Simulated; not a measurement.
## Al2O3 (R-3c):V_O, thermodynamic levels from a 80-atom cell

Charge states of V_O in Al2O3 (R-3c), set against the band edges. Model: a cell of 80 host atoms with 1 O taken out.

Calculated with an electronic-structure code; place-levels on PBEsol runs: charge-transition levels and formation energies with image-charge correction and potential alignment at the atomic sites; PAW set soft_1.

Experimental background.

“Multi-petahertz electron interference in Cr:Al2O3 solid-state material” (2018, pmc:5906618) quotes from earlier work for Al2O3, alpha (corundum) (high-purity reference sample): band gap (optical band gap of host from absorption) 8.7 eV [literature value quoted for a high-purity sample; optical absorption edge, temperature …].

**1. The structure**

The cell holds 79 atoms: 32 Al and 47 O. Its edges and angles: a = 10.278 Å, b = 10.278 Å, c = 10.278 Å, α = 55.3°, β = 55.3°, γ = 55.3°. It derives from Al2O3 (space group R-3c). Nearest the centre at fractional (0.625, 0.278, 0.472): Al2 at 1.86 Å, Al41 at 1.86 Å, Al52 at 1.97 Å, Al53 at 1.97 Å, O16 at 2.53 Å, O79 at 2.53 Å, O18 at 2.62 Å, O57 at 2.62 Å.

Coordinates:

```xyz
79
Lattice="4.7733 2.7559 8.6752 -4.7733 2.7559 8.6752 0.0000 -5.5117 8.6752" Properties=species:S:1:pos:R:3 pbc="T T T"
Al    0.0000    0.0000    8.4317
Al    0.0000    0.0000   11.0876
Al    0.0000    0.0000    1.9253
Al    0.0000    0.0000    4.5811
O     0.9268   -1.3779    5.4220
O     1.6567    0.1137    7.5908
O    -1.6567   -0.1137    5.4220
O     0.7299    1.4916    5.4220
O    -0.7299   -1.4916    7.5908
O    -0.9268    1.3779    7.5908
Al    0.0000   -2.7559   12.7694
Al    0.0000   -2.7559   15.4252
Al    0.0000   -2.7559    6.2629
Al    0.0000   -2.7559    8.9188
O     0.9268   -4.1338    9.7597
O     1.6567   -2.6422   11.9285
O    -1.6567   -2.8696    9.7597
O     0.7299   -1.2642    9.7597
O    -0.7299   -4.2475   11.9285
O    -0.9268   -1.3779   11.9285
Al   -2.3867    1.3779   12.7694
Al   -2.3867    1.3779   15.4252
Al   -2.3867    1.3779    6.2629
Al   -2.3867    1.3779    8.9188
O    -1.4598    0.0000    9.7597
O    -0.7299    1.4916   11.9285
O    -4.0434    1.2642    9.7597
O    -1.6567    2.8696    9.7597
O    -3.1166   -0.1137   11.9285
O    -3.3135    2.7559   11.9285
Al   -2.3867   -1.3779   17.1070
Al   -2.3867   -1.3779   19.7628
Al   -2.3867   -1.3779   10.6005
Al   -2.3867   -1.3779   13.2564
O    -1.4598   -2.7559   14.0973
O    -0.7299   -1.2642   16.2661
O    -4.0434   -1.4916   14.0973
O    -1.6567    0.1137   14.0973
O    -3.1166   -2.8696   16.2661
O    -3.3135    0.0000   16.2661
Al    2.3867    1.3779   12.7694
Al    2.3867    1.3779   15.4252
Al    2.3867    1.3779    6.2629
Al    2.3867    1.3779    8.9188
O     3.3135    0.0000    9.7597
O     4.0434    1.4916   11.9285
O     0.7299    1.2642    9.7597
O     3.1166    2.8696    9.7597
O     1.4598    2.7559   11.9285
Al    2.3867   -1.3779   17.1070
Al    2.3867   -1.3779   19.7628
Al    2.3867   -1.3779   10.6005
Al    2.3867   -1.3779   13.2564
O     3.3135   -2.7559   14.0973
O     4.0434   -1.2642   16.2661
O     0.7299   -1.4916   14.0973
O     3.1166    0.1137   14.0973
O     1.6567   -2.8696   16.2661
O     1.4598    0.0000   16.2661
Al    0.0000    2.7559   17.1070
Al    0.0000    2.7559   19.7628
Al    0.0000    2.7559   10.6005
Al    0.0000    2.7559   13.2564
O     0.9268    1.3779   14.0973
O     1.6567    2.8696   16.2661
O    -1.6567    2.6422   14.0973
O     0.7299    4.2475   14.0973
O    -0.7299    1.2642   16.2661
O    -0.9268    4.1338   16.2661
Al    0.0000    0.0000   21.4446
Al    0.0000    0.0000   24.1004
Al    0.0000    0.0000   14.9382
Al    0.0000    0.0000   17.5940
O     0.9268   -1.3779   18.4349
O     1.6567    0.1137   20.6037
O    -1.6567   -0.1137   18.4349
O     0.7299    1.4916   18.4349
O    -0.7299   -1.4916   20.6037
O    -0.9268    1.3779   20.6037
```

Known beforehand: the electronic dielectric constant, (3.29, 3.29, 3.26), and the static one, (9.66, 9.66, 11.75), from a response run on this crystal (DFPT, PBEsol) at that run's own cell.

The cell's shortest repeat is 9.5 Å.

**2. What was run first**

Levels follow from differences of total energies between charge states, each relaxed by itself.

Random displacements of about 0.05 Å break the site symmetry at the start, so that the relaxation can reach a distorted minimum if there is one. Forces are taken at one point at (¼, ¼, ¼). The cell holds 1 electron more than the neutral one, with a uniform background that keeps it neutral on the whole. The electron count is odd, so at least one spin is unpaired; this run locks the moment at 1 μB.

The sampling was tested on the host first: at the k-points planned (1x1x1 shifted 0.25 0.25 0.25) its energy lies 0.004 eV an atom from the dense-mesh value, under the bound of 0.02 eV set for this test; that bounds the host's error, not the defect's.

One of the inputs; charge, spin and start change from state to state.

qm1_M1.relax/input.yaml reads:

```yaml
crystal:
  lattice:
    - [2.38665266, 1.37793456, 4.33762254]
    - [-2.38665266, 1.37793456, 4.33762254]
    - [0.0, -2.75586912, 4.33762254]
  atoms:
    - { symbol: Al, position: [0.6479532, 0.6479532, 0.6479532] }
    - { symbol: Al, position: [0.8520468, 0.8520468, 0.8520468] }
    - { symbol: Al, position: [0.1479532, 0.1479532, 0.1479532] }
    - { symbol: Al, position: [0.3520468, 0.3520468, 0.3520468] }
    - { symbol: O, position: [0.44416831, 0.05583169, 0.75] }
    - { symbol: O, position: [0.94416831, 0.25, 0.55583169] }
    - { symbol: O, position: [0.05583169, 0.75, 0.44416831] }
    - { symbol: O, position: [0.75, 0.44416831, 0.05583169] }
    - { symbol: O, position: [0.25, 0.55583169, 0.94416831] }
    - { symbol: O, position: [0.55583169, 0.94416831, 0.25] }
  supercell: [2, 2, 2]
  defects: [{ vacancy: 48 }]
total_charge: -1
basis:
  ecutwfc: 420
  xc_grid: 2
hamiltonian:
  xc: pbesol
  pseudopotentials: { kind: paw, paw: { folder: soft_1 }, xc_functional: pbe }
kpoints:
  mp_grid: { grid: [1, 1, 1], shift: [0.25, 0.25, 0.25] }
magnetization:
  spin_polarized: true
  initial_magnetization: 1
  spin_locking: { lock_magnetization: hard }
scf:
  occupations: { method: fixed }
  max_iter: 100
output:
  forces: true
  charged_corrections: { epsilon: [3.29, 3.29, 3.26], static_epsilon: [9.66, 9.66, 11.75] }
relax:
  f_tol: 0.02
  max_steps: 80
  random_displacement: { amplitude: 0.05, seed: 6125 }
checkpoint:
  write: "../qm1_M1.relax.run"
  compress: false
  write_wavefunctions: true
  write_every: 100000
```

Launch:

```sh
> dft run input.yaml --threads 4 --pin off --max-ram 7536MiB --backend cpu --events-out ev --progress --plain --runs-dir out
```

Defect states can disperse in a cell of this size, so the energy is taken again at a 2×2×2 shifted mesh, on the relaxed structure.

The run of this state that the levels use, under PBEsol:

qm1_M1.point/input.yaml reads:

```yaml
crystal:
  checkpoint: "../qm1_M1.relax.run"
  host: checkpoint
total_charge: -1
basis:
  ecutwfc: 420
  xc_grid: 2
hamiltonian:
  xc: pbesol
  pseudopotentials: { kind: paw, paw: { folder: soft_1 }, xc_functional: pbe }
kpoints:
  mp_grid: { grid: [2, 2, 2], shift: [0.5, 0.5, 0.5] }
magnetization:
  spin_polarized: true
  initial_magnetization: 1
  spin_locking: { lock_magnetization: hard }
scf:
  occupations: { method: fermi_dirac, width: 0.01 }
  max_iter: 100
output:
  forces: true
  eigenvalues: true
  charged_corrections:
    epsilon: [3.29, 3.29, 3.26]
    static_epsilon: [9.66, 9.66, 11.75]
    defect_position: [0.625, 0.277916, 0.472084]
  eigenstates: { localisation: true }
  populations: true
  efg: {}
checkpoint:
  read: "../qm1_M1.relax.run"
  write: "../qm1_M1.point.run"
  compress: false
  write_wavefunctions: false
  write_every: 100000
```

Relaxations under PBEsol at one point at (¼, ¼, ¼); times on 4 threads of Arm Neoverse V1, shared host:

```csv
charge,moment (μB),occupations,outcome,steps,largest displacement against the far atoms (Å),time
−1,1,fixed,converged,5,0.11,81 s
0,0,fixed,converged,5,0.10,41 s
+1,1,fixed,converged,5,0.11,87 s
+2,0,fixed,converged,6,0.29,49 s
```

Single points under PBEsol at a 2×2×2 shifted mesh; times on 4 threads of Arm Neoverse V1, shared host:

```csv
charge,moment (μB),occupations,outcome,time
−1,1,fermi-dirac,converged,2.4 min
0,0,fermi-dirac,converged,64 s
+1,1,fermi-dirac,converged,2.5 min
+2,0,fermi-dirac,converged,61 s
```

Distances (Å) from the ideal centre to the nearest atoms after relaxation with PBEsol:

```csv
charge,moment (μB),1.,2.,3.,4.,5.,6.
−1,1,Al 1.75,Al 1.76,Al 1.97,Al 1.98,O 2.51,O 2.51
0,0,Al 1.76,Al 1.77,Al 1.98,Al 1.99,O 2.50,O 2.51
+1,1,Al 1.97,Al 1.98,Al 2.07,Al 2.08,O 2.46,O 2.47
+2,0,Al 2.14,Al 2.15,Al 2.16,Al 2.16,O 2.42,O 2.43
```

**3. place-levels, PBEsol**

A charged cell interacts with its images and the background, and its potential has another zero than the host's. place-levels removes the first by a point-charge model, screened by the static dielectric constant since the ions have relaxed around the charge, and the second by comparing potentials at atoms far from the defect.

The host is a run of the defect-free crystal in the same cutoffs, grids and k-points, so that basis and sampling errors cancel in part in the differences. The host is run in a cell of 10 atoms on a matching mesh. Its band edges are searched through the zone by a band path, so the gap is smaller than, or equal to, that on the mesh. Chemical potentials are energies per atom of O (O2 molecule), run with the same functional and cutoff.

levels.point.yaml reads:

```yaml
host:
  run: host.point.run
states: [qm1_M1.point.run, q0.point.run, qp1_M1.point.run, qp2.point.run]
geometry_from:
  qm1_M1.point.run: qm1_M1.relax.run
  q0.point.run: q0.relax.run
  qp1_M1.point.run: qp1_M1.relax.run
  qp2.point.run: qp2.relax.run
  host.point.run: host.relax.run
chemical_potentials:
  O:
    energy: -558.291301
    dataset: <sha256 of the dataset>
epsilon: [3.29, 3.29, 3.26]
static_epsilon: [9.66, 9.66, 11.75]
vertical:
  - { from: qm1_M1.point.run, to: qm1_M1.point_neutral.run }
  - { from: qp1_M1.point.run, to: qp1_M1.point_neutral.run }
  - { from: qp2.point.run, to: qp2.point_neutral.run }
```

Launch:

```sh
> dft place-levels levels.point.yaml -- --threads 4 --pin off --max-ram 7536MiB
```

Numbers of over 12 decimals in the logs are rounded to 6 here.

Output:

```text
[... repeated set-up lines and file paths are left out, and long positions are rounded to six places ...]
(+2/+1) 2.344 eV above the valence edge, 3.694 eV under the conduction edge
(+1/0) 2.806 eV above the valence edge, 3.233 eV under the conduction edge
(0/-1) 6.038 eV above the valence edge (+6.920 eV without the band-filling correction), 0.000 eV under the conduction edge
formation energy of charge +2: +1.774 eV with the Fermi level at the valence edge
formation energy of charge +1: +4.118 eV with the Fermi level at the valence edge
formation energy of charge 0: +6.923 eV with the Fermi level at the valence edge
formation energy of charge -1: +12.961 eV with the Fermi level at the valence edge
vertical -1 to 0: no energy, since no alignment is typed
  the change from vertical[0].from (qm1_M1.point.run) to vertical[0].to (qm1_M1.point_neutral.run): by its potential at epsilon [3.29, 3.29, 3.26] it stands at 0.626 0.273 0.478, with an rms radius of about 3.7 Å (2.3 2.0 2.0 Å across the planes of the cell's [...]
vertical +1 to 0: no energy, since no alignment is typed
  the change from vertical[1].from (qp1_M1.point.run) to vertical[1].to (qp1_M1.point_neutral.run): by its potential at epsilon [3.29, 3.29, 3.26] it stands at 0.624 0.282 0.468, with an rms radius of about 1.5 Å (0.9 0.9 0.9 Å across the planes of the cell's [...]
vertical +2 to 0: no energy, since no alignment is typed
  the change from vertical[2].from (qp2.point.run) to vertical[2].to (qp2.point_neutral.run): by its potential at epsilon [3.29, 3.29, 3.26] it stands at 0.624 0.285 0.466, with an rms radius of about 1.9 Å (1.1 1.1 1.1 Å across the planes of the cell's [...]
  edges by pbesol, gap 6.038 eV; the host is sampled to repeats of 19.09 Å
  the defect's cells are sampled to repeats of 19.09 Å, like sampling
  charge +2: -43286.1089 eV with its correction of +0.604 eV, at epsilon [9.66, 9.66, 11.75], aligned at sites: -0.1557 eV, mean over 29 atomic sites at or beyond 4.77 Å from the defect at [0.6250, 0.2779, 0.4721], with +0.000000 for the charge's moments and [...]
  charge +1: -43276.2597 eV with its correction of +0.090 eV, at epsilon [9.66, 9.66, 11.75], aligned at sites: -0.1385 eV, mean over 29 atomic sites at or beyond 4.77 Å from the defect at [0.6250, 0.2779, 0.4721], with +0.000000 for the charge's moments and [...]
  charge 0: +0.000 eV for its dipole among its images, +0.002 omitted
  charge -1: -43251.5240 eV with its correction of +0.312 eV, at epsilon [9.66, 9.66, 11.75], aligned at sites: -0.0830 eV, mean over 29 atomic sites at or beyond 4.77 Å from the defect at [0.6250, 0.2779, 0.4721], with +0.007938 for the charge's moments and [...]
  of states[3] (qp2.point.run): it parts from the run that its charge is read beside by 2 carriers, of which the mean alone is read, by its potential at epsilon [3.29, 3.29, 3.26], taken for that of held ions (one typed too small widens it): that is narrow, [...]
  of states[0] (qm1_M1.point.run): it parts from the run at its places by a charge that spreads by about 2.3 Å along one vector (1.4 Å or more is wide), by its potential at epsilon [3.29, 3.29, 3.26], taken for that of held ions (one typed too small widens [...]
  of vertical[0].from (qm1_M1.point.run): its moments are held at its close (magnetization.spin_locking), by a field of 0.202 eV a Bohr magneton, and its energy and levels are of the state that this holds: a run that lets them go can end lower; [...]
  of vertical[2].from (qp2.point.run): its displacements don't fall off away from the defect: farther atoms stand 0.016 Å off the host's places. [...]
  of vertical[2].to (qp2.point_neutral.run): its displacements don't fall off away from the defect: farther atoms stand 0.016 Å off the host's places. [...]
```

It took 0.45 s on 4 threads of Arm Neoverse V1, shared host.

Under PBEsol the gap is 6.04 eV, (+2/+1) 2.34, (+1/0) 2.81, (0/−1) 6.04 (with band filling) eV.

Levels between the charges placed, in eV above the valence top:

```csv
,gap (eV),(+2/+1),(+1/0),(0/−1)
PBEsol,6.04,2.34,2.81,6.04
```

Corrections by state:

```csv
charge,moment (μB),image terms and alignment (eV),band filling (eV),ε used,"over the lowest of its charge, as the program ranks them, band filling apart (eV)"
+2,0.0,0.604,-,"principal values (9.66, 9.66, 11.75)",0.000
+1,1.0,0.090,-,"principal values (9.66, 9.66, 11.75)",0.000
0,0.0,0.000,-,-,0.000
−1,1.0,0.312,-0.881,"principal values (9.66, 9.66, 11.75)",0.000
```

The charged structures listed were also run neutral, and place-levels reads from each pair, by the potential or the spins, how wide the charge is by which they differ; that can be the carrier of either run.

```csv
charge,rms radius (Å),spread where it is widest against the cell (Å),wide from (Å),reading
+2,1.9,1.11,1.36,narrow
+1,1.5,0.92,1.36,narrow
−1,3.7,2.28,1.36,wide
```

The neutral runs of these pairs need not share the spin of the lowest neutral state, and very wide values only mean spread over the cell.

From the program's caveats on the states, each cut to its opening words:

- charge +2: it parts from the run that its charge is read beside by 2 carriers, of which the mean alone is read, by its potential at epsilon [3.29, 3.29, 3.26], taken for [...]
- charge +2: its displacements don't fall off away from the defect: farther atoms stand 0.016 Å off the host's places
- charge −1 (1 μB): it parts from the run at its places by a charge that spreads by about 2.3 Å along one vector (1.4 Å or more is wide), by its potential at epsilon [3.29, 3.29, [...]
- charge −1 (1 μB): a band-filling correction moves a carrier to the host's band edge, which changes its energy by -0.881 eV
- charge −1 (1 μB): the host's ions (past the first shell or, of a walk that freed a part, those that it held) aren't shown at rest: they stand up to 0.027 Å off their sites, 0.08 [...]
- charge −1 (1 μB): its moments are held at its close (magnetization.spin_locking), by a field of 0.202 eV a Bohr magneton, and its energy and levels are of the state that this [...]

The host's formation energy from the elements is -3.093 eV per atom; it sets how far the chemical potentials can move.

Limit set by the element alone; other compounds of these elements are not counted. Chemical potentials from the elements' reference states: Al 0.00 eV, O -5.15 eV. Formation energy by charge state (Al-rich; gap 6.04 eV):

```csv
charge,at valence top (eV),at conduction bottom (eV),correction included (eV)
+2,-3.38,8.70,0.60
+1,-1.04,5.00,0.09
0,1.77,1.77,0.00
−1,7.81,1.77,-0.57
```

```tsv
Fermi level (eV)	lowest formation energy (eV)
0.00	-3.38
0.55	-2.28
1.10	-1.19
1.65	-0.09
2.19	1.01
2.74	1.71
3.30	1.77
3.84	1.77
4.39	1.77
4.94	1.77
5.49	1.77
6.04	1.77
```

Limit set by the element alone; other compounds of these elements are not counted. Chemical potentials from the elements' reference states: O 0.00 eV, Al -7.73 eV. Formation energies (O-rich), with the Fermi level at the valence top and at the conduction bottom (gap 6.04 eV):

```csv
charge,at valence top (eV),at conduction bottom (eV),correction included (eV)
+2,1.77,13.85,0.60
+1,4.12,10.16,0.09
0,6.92,6.92,0.00
−1,12.96,6.92,-0.57
```

Fermi level (eV), lowest formation energy (eV) and a bar from the least value:
```
     0.00       1.77 
     0.55       2.87 ######
     1.10       3.97 #############
     1.65       5.06 ###################
     2.19       6.16 ##########################
     2.74       6.86 ##############################
     3.30       6.92 ##############################
     3.84       6.92 ##############################
     4.39       6.92 ##############################
     4.94       6.92 ##############################
     5.49       6.92 ##############################
     6.04       6.92 ##############################
```

[end of part 1 of 2]

[Logs are printed without paths, hosts, clocks, repeated set-up lines and the standing remarks that a program may print on its own settings, such as how far it seeks lower states.]

[Hosts, paths, dates, database ids (printed as entryN), source tags and the programs' standing remarks are cut or masked in the printed files.]

[Where a table of states has a column of steps, it counts the stored structures, which are thinned; the runs took as many ionic steps or more.]

[A defect's name tells the site on which it was built; relaxed atoms can leave that site.]

[For some hosts the program warned that the k-mesh of the response run may be too coarse for force constants and the static dielectric constant; such warnings are not shown here.]
